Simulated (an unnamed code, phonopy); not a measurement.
# AgI: free energy at 300 K against volume, fitted and tested on a withheld row

The database entry behind the starting cell differs from later determinations by our own check (about 0.3 % short), so it need not match the best structure at ambient conditions.

System: AgI, 1 Ag and 1 I in the cell, space group F-43m. From the study “Quasi-harmonic thermodynamics of AgI (F-43m)”.

Method: DFT RPBE, scalar-relativistic, plane waves, PAW (unnamed code).

The table, with one value held back:

```
volume (Å³/atom)  free energy at 300 K (meV/atom)
           39.18                             3.64
          39.771                             2.50
          40.341                                ?
          40.934                             2.59
          41.536                             3.65
```

Q: Choose a law, fit it, and give the withheld free energy at 300 K (volume = 40.341 Å³/atom).

**Law.** Energy against volume follows the Birch–Murnaghan form, which is a polynomial in the Eulerian strain: second order (which fixes B′ at 4), a parabola in t = (V/40.341)^(−2/3) − 1. In symbols, E = c0 + c1 t + c2 t², with free energy at 300 K in meV/atom.

**Fit.** Least squares on 4 rows gives c0 = 2.19, c1 = -2.2023 and c2 = 3841.53.

```
volume (Å³/atom)           t  computed    fit  computed − fit
           39.18    0.019659      3.64  3.631           0.009
          39.771    0.009532      2.50  2.518          -0.018
          40.934  -0.0096813      2.59  2.571           0.019
          41.536   -0.019273      3.65  3.659          -0.009
```

The slope vanishes at t = 2.87e-4, so the minimum lies at V = 40.341 × (1 + t)^(−3/2) = 40.32 Å³/atom. There B = V d²E/dV² = (4/9)(1 + t)² (d²E/dt²) / V = 13.6 GPa.

**Prediction.** At volume = 40.341 Å³/atom, t = 0, so the law predicts 2.190 meV/atom. The computed value is 2.19 meV/atom, within one unit of its last digit of the prediction. The row lies between fitted rows, so this is an interpolation.

Measured cost of this study's runs, whether or not they are used above (unnamed code, RPBE, AgI, 2 atoms), all on 4 threads of Arm Neoverse V1, shared host:

| run | k-mesh | cutoff | q-mesh | runs | wall time |
| --- | --- | --- | --- | --- | --- |
| SCF | 6×6×6 | 420 eV | – | 1 | 1.2 s |
| cell relaxation | 8×8×8 | 420 eV | – | 3 | 5.1 to 7 s each |
| DFPT phonons and thermal expansion | 8×8×8 | 487.2 eV | 2×2×2 | 1 | 7.7 min |

[Logs are printed without paths, hosts, clocks, repeated set-up lines and the standing remarks that a program may print on its own settings, such as how far it seeks lower states.]

[Hosts, paths, dates, database ids (printed as entryN), source tags and the programs' standing remarks are cut or masked in the printed files.]

[A step with changed settings may run another functional than the one named; its input shows which.]
